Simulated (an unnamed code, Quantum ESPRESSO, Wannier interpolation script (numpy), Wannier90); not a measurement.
# VS2: anomalous Hall and Nernst conductivities from Wannier functions

Wanted: a Wannier model of VS2 with spin–orbit coupling, checked against the run, and its Hall response.

Calculated with the unnamed code; PBE, plane waves, spinors with spin–orbit coupling; Wannier interpolation.

**1. Set-up**

The structure is trigonal, space group R-3m (No. 166). Conventional cell: a = 3.269 Å, b = 3.269 Å, c = 18.424 Å, α = 90.00°, β = 90.00°, γ = 120.00°. Nearest to V lie 6 S at 2.36 Å. S has 3 V at 2.36 Å nearest. Farther neighbours and most contacts between anions are not listed.

Structure file:

```cif
data_structure
_symmetry_space_group_name_H-M 'R-3m:H'
_symmetry_Int_Tables_number 166
_cell_length_a 3.2685
_cell_length_b 3.2685
_cell_length_c 18.4240
_cell_angle_alpha 90.000
_cell_angle_beta 90.000
_cell_angle_gamma 120.000
_cell_volume 170.46
loop_
_atom_site_label
_atom_site_type_symbol
_atom_site_symmetry_multiplicity
_atom_site_Wyckoff_symbol
_atom_site_fract_x
_atom_site_fract_y
_atom_site_fract_z
_atom_site_occupancy
V1 V 3 a 0.00000 0.00000 0.00000 1
S1 S 6 c 0.66667 0.33333 0.07724 1
```

The cell is taken from the Materials Project. The cell comes from a database of computed structures and need not be a phase that has been made.

**2. Self-consistent run**

Anomalous and spin Hall currents need spin–orbit coupling here, so the states are spinors from the start. The run fixes the density and the energy scale for the windows of the Wannier step. With the coupling on, the direction of the moments lowers the symmetry and decides which components may be finite. A path through the zone is solved too, as a test for the model.

Starting order: parallel moments, majority spin along (0.00, 0.00, 1.00).

input.yaml reads:

```yaml
crystal:
  lattice:
    - [1.6342749416, 0.9435490774, 6.1413421183]
    - [-1.6342749416, 0.9435490774, 6.1413421183]
    - [0.0, -1.8870981549, 6.1413421183]
  atoms:
    - { symbol: V, position: [0.0, 0.0, 0.0], spin: 2.0, spin_axis: [0.0, 0.0, 1.0] }
    - { symbol: S, position: [0.74390663, 0.74390663, 0.74390663] }
    - { symbol: S, position: [0.25609337, 0.25609337, 0.25609337] }
kpoints:
  mp_grid: { grid: [8, 8, 8] }
  band_path:
    path:
      - [0.0, 0.0, 0.0]
      - [0.5, 0.5, 0.5]
      - [0.8175967246, 0.1824032754, 0.5]
      - [0.5, -0.1824032754, 0.1824032754]
      - [0.5, 0.0, 0.0]
      - [0.0, 0.0, 0.0]
    npoints: 15
scf:
  occupations: { method: fermi_dirac, width: 0.05 }
  n_extra_bands: 13
  max_iter: 120
hamiltonian:
  xc: pbe
  pseudopotentials: { kind: nc_fr }
magnetization:
  noncollinear: true
  spin_orbit: true
basis:
  ecutwfc: 910.0
output:
  write_bands: true
  eigenvalues: true
checkpoint:
  write: ck
```

The run is started by

```
> dft run input.yaml --threads 4 --pin off --max-ram 9216MiB --backend cpu --events-out ev --progress --plain --runs-dir out
```

Numbers of over 12 decimals in the logs are rounded to 6 here.

Output:

```text
Warning: basis.ecutwfc = 910 eV is below the records' recommended 1142.878222 eV, and the density's cutoff is lower with it unless basis.ecutrho_ratio is high enough to keep the records' density cutoff: compare with a run at a higher cutoff
basis.fft_grid_basis auto: the FFT boxes are laid along the combinations [[1, 0, -1], [0, 1, -1], [0, 0, 1]] of the cell's own vectors, 3.269, 3.269 and 6.425 Å long. The dense box has 36×36×64 points. Along the cell's own vectors, as sized, it would have 64×64×64, 3.16 times as many. Of the 6 symmetry operations that the crystal satisfies within crystal.symmetry.tolerance (time reversal apart; of a slab, those that  [...]
scf.n_extra_bands = 13 over 25 filled bands (N_el = 25.0): the run solves 38 bands
Engine: dft, aarch64-unknown-linux-gnu
Pseudopotentials: kind: nc_fr
Pseudopotential: V, nc_fr, valence charge 13, recommended cutoff 1142.878222 eV (normal), V.nc_fr.paw (PseudoDojo's, or run here from an input of PseudoDojo's: the run reads no file of this project's for it)
Pseudopotential: S, nc_fr, valence charge 6, recommended cutoff 707.496042 eV (normal), S.nc_fr.paw (PseudoDojo's, or run here from an input of PseudoDojo's: the run reads no file of this project's for it)
Functional definition: PBE
  parameter kappa = 0.804
  parameter beta = 0.066725
  exchange = pbe_x(kappa = kappa, mu = beta*pi^2/3)
  correlation = pbe_c(beta = beta)
Crystal: 3 atoms, lattice volume = 56.820 Å³
Basis set: ecut = 910 eV, 3517 PW (Γ), FFT grids on a1−a3, a2−a3, a3
Bands: 38, of which v1, the nominal top of the filled ones, is band 25 counted from 1 (24 counted from 0)
Symmetry: 6 space group operations + 6 with time reversal
Magnetic group: BNS 166.101 (UNI 1331), of the structure as read, at distance tolerance 3.8e-5 Å
k-points: 65 of 512 (time reversal used)
Projection manifold: j_resolved (fully-relativistic pseudo-atomic orbitals)
Non-local potential: V, projectors of the file, l = 0: 2, l = 1: 4, l = 2: 4
Non-local potential: S, projectors of the file, l = 0: 2, l = 1: 4, l = 2: 4
Initial density: superposition of atomic densities (chi_scale 0.1, normalization cell, long waves kept (reshape's long-wave potential 0.06 eV rms))
Starting moments: Σ|m| = 2 μB on 1 of 3 sites
Initial wavefunctions: pseudopotential atomic-orbital guess
Functional: x = pbe(κ = 0.804, μ = 0.219515), c = pbe(β = 0.066725)
SCF iter   1: F=—  HF=-2611.905313 eV  |F-HF|=—  |Δ(HF+E_count)|=         —  Δρ=7.28e-2  dr2=4.13e0  dr2_m=6.91e-1  ethr=3.10e-3  |M|=1.07e0 ∫|m|=1.62e0 μB  |m|>n=0.0e0 m-floor=0.0e0 τ_xc=0.0e0 mc-row=0.0e0  β_m=0.30  ⟨swp⟩=10.2  Hψ=17451  notcnv=0  defer=59
preconditioner: auto → Kerker (q_TF=auto, 2.379 Å⁻¹)  [metal: Δε(μ)=0.110 eV  Ē_g=8.922 eV  σ=0.050 eV  W_gap=0.49  n_scr=16 (ndim 8)  ℏωp=20.3 eV  f_vac=0.013  D(μ)=0.99/eV (n_scr^D=2)]
spin=Noncollinear: Kerker preconditioning applied to the charge; magnetization (m_x, m_y, m_z) channels mix plain (no charge-response kernel on spin).
SCF iter   2: F=—  HF=-2611.675478 eV  |F-HF|=—  |Δ(HF+E_count)|=   2.30e-1  Δρ=5.93e-2  dr2=1.76e0  dr2_m=4.59e-1  ethr=3.10e-3  |M|=1.02e0 ∫|m|=1.49e0 μB  |m|>n=0.0e0 m-floor=0.0e0 τ_xc=3.1e-4 mc-row=0.0e0  β_m=0.30  ⟨swp⟩=3.4  Hψ=3664  notcnv=0  defer=260
SCF iter   3: F=—  HF=-2611.453901 eV  |F-HF|=—  |Δ(HF+E_count)|=   2.22e-1  Δρ=4.35e-2  dr2=7.37e-1  dr2_m=2.47e-1  ethr=3.10e-3  |M|=1.00e0 ∫|m|=1.48e0 μB  |m|>n=0.0e0 m-floor=0.0e0 τ_xc=5.2e-4 mc-row=0.0e0  β_m=0.30  ⟨swp⟩=3.9  Hψ=4059  notcnv=0  defer=260
SCF iter   4: F=—  HF=-2611.334017 eV  |F-HF|=—  |Δ(HF+E_count)|=   1.20e-1  Δρ=3.38e-2  dr2=9.55e-2  dr2_m=1.49e-1  ethr=2.95e-3  |M|=9.51e-1 ∫|m|=1.43e0 μB  |m|>n=0.0e0 m-floor=0.0e0 τ_xc=6.8e-4 mc-row=0.0e0  β_m=0.30  ⟨swp⟩=3.8  Hψ=4511  notcnv=0  defer=260
SCF iter   5: F=—  HF=-2611.332685 eV  |F-HF|=—  |Δ(HF+E_count)|=   1.33e-3  Δρ=2.68e-2  dr2=1.95e-2  dr2_m=9.35e-2  ethr=3.82e-4  |M|=9.20e-1 ∫|m|=1.38e0 μB  |m|>n=0.0e0 m-floor=0.0e0 τ_xc=7.8e-4 mc-row=0.0e0  β_m=0.30  ⟨swp⟩=3.4  Hψ=4823  notcnv=0  defer=260
SCF iter   6: F=—  HF=-2611.347296 eV  |F-HF|=—  |Δ(HF+E_count)|=   1.46e-2  Δρ=2.14e-2  dr2=5.43e-3  dr2_m=5.94e-2  ethr=7.81e-5  |M|=9.00e-1 ∫|m|=1.35e0 μB  |m|>n=0.0e0 m-floor=0.0e0 τ_xc=8.6e-4 mc-row=0.0e0  β_m=0.30  ⟨swp⟩=3.1  Hψ=4580  notcnv=0  defer=260
SCF iter   7: F=—  HF=-2611.359706 eV  |F-HF|=—  |Δ(HF+E_count)|=   1.24e-2  Δρ=1.71e-2  dr2=2.47e-3  dr2_m=3.80e-2  ethr=2.17e-5  |M|=8.79e-1 ∫|m|=1.31e0 μB  |m|>n=0.0e0 m-floor=0.0e0 τ_xc=9.3e-4 mc-row=0.0e0  β_m=0.30  ⟨swp⟩=3.2  Hψ=4499  notcnv=0  defer=260
SCF iter   8: F=—  HF=-2611.364699 eV  |F-HF|=—  |Δ(HF+E_count)|=   4.99e-3  Δρ=1.37e-2  dr2=4.23e-4  dr2_m=2.46e-2  ethr=9.87e-6  |M|=8.63e-1 ∫|m|=1.28e0 μB  |m|>n=0.0e0 m-floor=0.0e0 τ_xc=9.6e-4 mc-row=0.0e0  β_m=0.30  ⟨swp⟩=3.0  Hψ=4422  notcnv=0  defer=260
SCF iter   9: F=—  HF=-2611.368303 eV  |F-HF|=—  |Δ(HF+E_count)|=   3.60e-3  Δρ=1.11e-2  dr2=1.50e-4  dr2_m=1.62e-2  ethr=1.69e-6  |M|=8.50e-1 ∫|m|=1.26e0 μB  |m|>n=0.0e0 m-floor=0.0e0 τ_xc=9.9e-4 mc-row=0.0e0  β_m=0.30  ⟨swp⟩=3.0  Hψ=4663  notcnv=0  defer=260
Mixer restart at iter 9: flushing history
spin-set hold released at iteration 9 (site moments contracting): the magnetisation degrees of freedom join the quasi-Newton model from the next iteration; the mixer history was flushed
SCF iter  10: F=—  HF=-2611.370481 eV  |F-HF|=—  |Δ(HF+E_count)|=   2.18e-3  Δρ=9.27e-3  dr2=1.66e-4  dr2_m=1.12e-2  ethr=6.00e-7  |M|=8.38e-1 ∫|m|=1.24e0 μB  |m|>n=0.0e0 m-floor=0.0e0 τ_xc=1.0e-3 mc-row=0.0e0  β_m=0.46  ⟨swp⟩=2.8  Hψ=4308  notcnv=0  defer=260
SCF iter  11: F=—  HF=-2611.375541 eV  |F-HF|=—  |Δ(HF+E_count)|=   5.06e-3  Δρ=3.40e-3  dr2=1.62e-3  dr2_m=1.51e-3  ethr=6.00e-7  |M|=7.95e-1 ∫|m|=1.15e0 μB  |m|>n=0.0e0 m-floor=0.0e0 τ_xc=1.0e-3 mc-row=0.0e0  β_m=0.59  ⟨swp⟩=4.1  Hψ=6350  notcnv=0  defer=260
SCF iter  12: F=—  HF=-2611.376549 eV  |F-HF|=—  |Δ(HF+E_count)|=   1.01e-3  Δρ=1.98e-3  dr2=2.72e-4  dr2_m=5.13e-4  ethr=6.00e-7  |M|=7.67e-1 ∫|m|=1.09e0 μB  |m|>n=0.0e0 m-floor=0.0e0 τ_xc=1.0e-3 mc-row=0.0e0  β_m=0.80  ⟨swp⟩=3.6  Hψ=4889  notcnv=0  defer=260
SCF iter  13: F=—  HF=-2611.377298 eV  |F-HF|=—  |Δ(HF+E_count)|=   7.50e-4  Δρ=8.40e-4  dr2=7.88e-6  dr2_m=9.20e-5  ethr=6.00e-7  |M|=7.44e-1 ∫|m|=1.04e0 μB  |m|>n=0.0e0 m-floor=0.0e0 τ_xc=9.0e-4 mc-row=0.0e0  β_m=0.90  ⟨swp⟩=3.0  Hψ=4891  notcnv=0  defer=260
SCF iter  14: F=—  HF=-2611.377489 eV  |F-HF|=—  |Δ(HF+E_count)|=   1.91e-4  Δρ=9.52e-5  dr2=4.47e-7  dr2_m=1.20e-6  ethr=3.15e-8  |M|=7.26e-1 ∫|m|=9.99e-1 μB  |m|>n=0.0e0 m-floor=0.0e0 τ_xc=8.0e-4 mc-row=0.0e0  β_m=0.95  ⟨swp⟩=4.0  Hψ=6880  notcnv=0  defer=260
SCF iter  15: F=—  HF=-2611.377491 eV  |F-HF|=—  |Δ(HF+E_count)|=   1.66e-6  Δρ=1.86e-5  dr2=1.57e-7  dr2_m=4.89e-8  ethr=1.79e-9  |M|=7.24e-1 ∫|m|=9.96e-1 μB  |m|>n=0.0e0 m-floor=0.0e0 τ_xc=7.6e-4 mc-row=0.0e0  β_m=0.97  ⟨swp⟩=4.3  Hψ=5969  notcnv=0  defer=260
SCF iter  16: F=—  HF=-2611.377491 eV  |F-HF|=—  |Δ(HF+E_count)|=   6.46e-8  Δρ=5.22e-6  dr2=3.48e-8  dr2_m=2.28e-9  ethr=4.00e-10  |M|=7.24e-1 ∫|m|=9.97e-1 μB  |m|>n=0.0e0 m-floor=0.0e0 τ_xc=7.5e-4 mc-row=0.0e0  β_m=0.99  ⟨swp⟩=15.0  Hψ=12562  notcnv=0
iter 17 met the thresholds in force, and the SCF goes on: an eigenvalue changes by 0.501 meV, over its tolerance of 0.500 meV (output.eigenvalues, Limitations)
SCF iter  17: F=-2611.377491 eV  HF=-2611.377491 eV  |F-HF|=6.50e-9  |Δ(HF+E_count)|=   1.47e-9  Δρ=3.05e-6  dr2=9.61e-9  dr2_m=4.85e-10  ethr=1.39e-10  |M|=7.24e-1 ∫|m|=9.97e-1 μB  |m|>n=0.0e0 m-floor=0.0e0 τ_xc=7.4e-4 mc-row=0.0e0  β_m=0.98  ⟨swp⟩=2.9  Hψ=4811  notcnv=0
SCF iter  18: F=-2611.377491 eV  HF=-2611.377491 eV  |F-HF|=8.14e-11  |Δ(HF+E_count)|=  6.28e-10  Δρ=7.13e-7  dr2=5.39e-10  dr2_m=4.11e-11  ethr=3.85e-11  |M|=7.24e-1 ∫|m|=9.97e-1 μB  |m|>n=0.0e0 m-floor=0.0e0 τ_xc=7.4e-4 mc-row=0.0e0  ⟨swp⟩=2.2  Hψ=6980  notcnv=0
SCF 1 converged in 18 iterations: F = -2611.377491 eV  dr2 = 5.39e-10
NSCF: frozen V_eff on 76 k-points
SCF converged after 18 iterations
an eigenvalue changed by more than its tolerance at an iteration that met the thresholds in force, so the SCF went on 1 time: the last check found none over its tolerance
Magnetization: |M| = 0.7241 μB,  M = (+0.0000, -0.0000, +0.7241) μB
Absolute magnetization: 0.9969 μB (∫|m|)
  site 0: m = (+0.0000, -0.0000, +0.6952) μB, |m| = 0.6952 μB  (R = 0.97 Å)
  site 1: m = (-0.0000, +0.0000, -0.0472) μB, |m| = 0.0472 μB  (R = 0.97 Å)
  site 2: m = (+0.0000, +0.0000, -0.0472) μB, |m| = 0.0472 μB  (R = 0.97 Å)
Free energy (F): -2611.377491 eV
Harris-Foulkes:  -2611.377491 eV  (|F-HF|=8.14e-11)
Internal energy: -2611.366916 eV  (E = F + TS)
E sigma→0 (E₀):  -2611.372203 eV
Entropy (-TS):   -0.010574 eV (-3.525 meV/atom)
Fermi energy:    7.901681 eV
--- Per-component energies (eV) ---
  E_band       = -256.121256
  E_kinetic    = 1032.735562
  E_local      = -2821.990000  (includes V_loc(G=0)·N_el)
  E_nonlocal   = 101.111882
  E_hartree    = 955.225563
  E_xc         = -483.383589
  E_vxc        = -478.428617  (∫ρ·V_xc dr)
  E_ewald      = -1395.066334
  E_smearing   = -0.010574  (= −TS)
  E_closure    = -0.000000  (closes the sum)
  Σ components = -2611.377491   (vs F -2611.377491, Δ=0.00e0)
--- Band table (eV; the first three rows and the last of 65) ---
  k-point 0: bands = [... 21 lower, 7.2276, 7.6321, 7.9496, 8.0267, 8.0400, 8.1038, 8.1042, 8.1172, ... 9 higher]
  k-point 1: bands = [... 21 lower, 7.1011, 7.1235, 7.1843, 7.4739, 8.2261, 8.2943, 8.4370, 8.8422, ... 9 higher]
  k-point 2: bands = [... 21 lower, 6.5690, 6.6782, 6.6965, 7.2072, 7.9726, 8.5687, 8.6028, 9.1861, ... 9 higher]
  k-point 64: bands = [... 21 lower, 7.2333, 7.8793, 7.9579, 7.9684, 8.0468, 8.0992, 8.1092, 8.1852, ... 9 higher]
```

Run time: 67 s. Hardware: 4 threads of Arm Neoverse V1, shared host; peak memory 1 GiB; 4.4 min of CPU time.

This step gave:

| Property | Result |
| --- | --- |
| Fermi energy | 7.902 eV |
| magnetization | 0.7241 μB |

Spin moment about the atom, smooth weight 0.5 Å wide by atom:

```
atom  x (μB)  y (μB)  z (μB)   size
  V1   0.000   0.000   0.686  0.686
  S2   0.000   0.000  -0.017  0.017
  S3   0.000   0.000  -0.017  0.017
```

The largest moment ends at 0.69 μB, far under the largest typed one.

The cutoff lies under the one recommended for these potentials, to save time; total energies need not be converged at it.

**3. Wannier functions**

Hall sums need up to millions of k-points, far too many to solve directly. Wannier functions carry the Hamiltonian from a coarse mesh to any point. States in the frozen window are kept exactly on the mesh, and the wide outer window gives the s and p orbitals states to project on.

Trial orbitals: V 4s, V 3d, S 3s and S 3p (28 spinor functions). The windows are counted from the Fermi energy of the run before: outer to 13.2 eV above it, frozen to 3.0 eV.

input.yaml, the sections that differ from step 2:

```yaml
kpoints:
  mp_grid: { grid: [8, 8, 8] }
checkpoint:
  read: ck
  post_process_only: true
output:
  wannier:
    kmesh: [5, 5, 5]
    projections:
      - { species: V, l: s, shell: 4 }
      - { species: V, l: d, shell: 3 }
      - { species: S, l: s, shell: 3 }
      - { species: S, l: p, shell: 3 }
    seedname: w
    disentanglement: { window: [-6.62, 21.05], frozen_window: [-6.62, 10.9] }
# crystal, scf, hamiltonian, magnetization, basis: as in step 2
```

Output:

```text
[...]
Crystal: 3 atoms, lattice volume = 56.820 Å³
Basis set: ecut = 910 eV, 3517 PW (Γ), FFT grids on a1−a3, a2−a3, a3
Bands: 38, of which v1, the nominal top of the filled ones, is band 25 counted from 1 (24 counted from 0)
Symmetry: 6 space group operations + 6 with time reversal
[...]
k-points: 65 of 512 (time reversal used)
Projection manifold: j_resolved (fully-relativistic pseudo-atomic orbitals)
[...]
Stability of the state it starts from, as read at its close in the noncollinear treatment: not read negative (Ritz values of 1 − χ₀K, real part plus size of imaginary part, from 0.28 to 0.29, by the mixing steps under the symmetry group of the SCF that read it, where an eigenvalue check first deferred convergence)
Starting moments: Σ|m| = 2 μB on 1 of 3 sites; this step starts from the density that it was given
[...]
NSCF: frozen V_eff on 65 k-points
SCF 1: post-processed at a frozen density
[...]
WARN: eigensolver did not converge (k=2): 2 band(s) unlocked after 20 sweeps at ethr=1.86e-12 eV (storage-precision floor; scheduled 1.00e-12 eV) (lowest unlocked band 36, counted from 0; max residual 2.24e-5 eV among the unlocked bands, 2.24e-5 eV over every band; other slots of this pass that fall short are told together in one closing line; warning suppressed until the next SCF loop or pass starts)
WARN: eigensolver did not converge in 7 slots of this pass, the one above among them; of largest residual over every band (k=6): 3 band(s) unlocked (lowest unlocked band 34, counted from 0; max residual 6.84e-5 eV among the unlocked bands, 6.84e-5 eV over every band); of lowest unlocked band (k=6): band 34
the Wannier pass solved 21 of the 125 points of its mesh, and has the states at the others by symmetry: states obtained by the crystal's operations at points that were solved too leave a residual of 7.07e-13 eV (read by the count's bands and the next), within 5.56e-6 eV
[...]
post-processed at a frozen density (a non-self-consistent diagonalisation pass)
Frozen density: held to its close (this run's Kohn–Sham map moves it by 1.010 times the closing residual that it is held to, a close tighter than 2.5e-8 e/Å³ being held as that figure; up to 4 times is held)
Magnetization: |M| = 0.7241 μB,  M = (+0.0000, -0.0000, +0.7241) μB
Absolute magnetization: 0.9969 μB (∫|m|)
  site 0: m = (-0.0000, -0.0000, +0.6952) μB, |m| = 0.6952 μB  (R = 0.97 Å)
  site 1: m = (-0.0000, +0.0000, -0.0472) μB, |m| = 0.0472 μB  (R = 0.97 Å)
  site 2: m = (-0.0000, +0.0000, -0.0472) μB, |m| = 0.0472 μB  (R = 0.97 Å)
Free energy (F): -2611.377491 eV
[...]
Internal energy: -2611.366916 eV  (E = F + TS)
E sigma→0 (E₀):  -2611.372203 eV
Entropy (-TS):   -0.010574 eV (-3.525 meV/atom)
Fermi energy:    7.901681 eV
[...]
--- Band table (eV; the first three rows and the last of 65) ---
  k-point 0: bands = [... 21 lower, 7.2276, 7.6321, 7.9496, 8.0267, 8.0400, 8.1038, 8.1042, 8.1172, ... 9 higher]
  k-point 1: bands = [... 21 lower, 7.1011, 7.1235, 7.1843, 7.4739, 8.2261, 8.2943, 8.4370, 8.8422, ... 9 higher]
  k-point 2: bands = [... 21 lower, 6.5690, 6.6782, 6.6965, 7.2072, 7.9726, 8.5687, 8.6028, 9.1861, ... 9 higher]
  k-point 64: bands = [... 21 lower, 7.2333, 7.8793, 7.9579, 7.9684, 8.0468, 8.0992, 8.1092, 8.1852, ... 9 higher]
```

Run time: 55 s. Hardware: 4 threads; peak memory 1.2 GiB.

The run warns that some states missed the solver's threshold; the test on the path below shows whether that reached the model.

The run wrote the overlaps, projections and energies for the next step.

(Part 1 of 3 ends here.)

[Logs and program files are shortened in this print: banners, set-up blocks, solver, clock and traceback lines can be left out without a mark of their own.]

[Logs are printed without paths, hosts, clocks, repeated set-up lines and the standing remarks that a program may print on its own settings, such as how far it seeks lower states.]

[Hosts, paths, dates, database ids (printed as entryN), source tags and the programs' standing remarks are cut or masked in the printed files.]

[Where a cell is said to come from a database of computed structures, the database is the Materials Project.]

[Lattice constants of own cells that a recipe calls measured were typed without a cited source.]

[This study's Quantum ESPRESSO runs used version 7.5.]
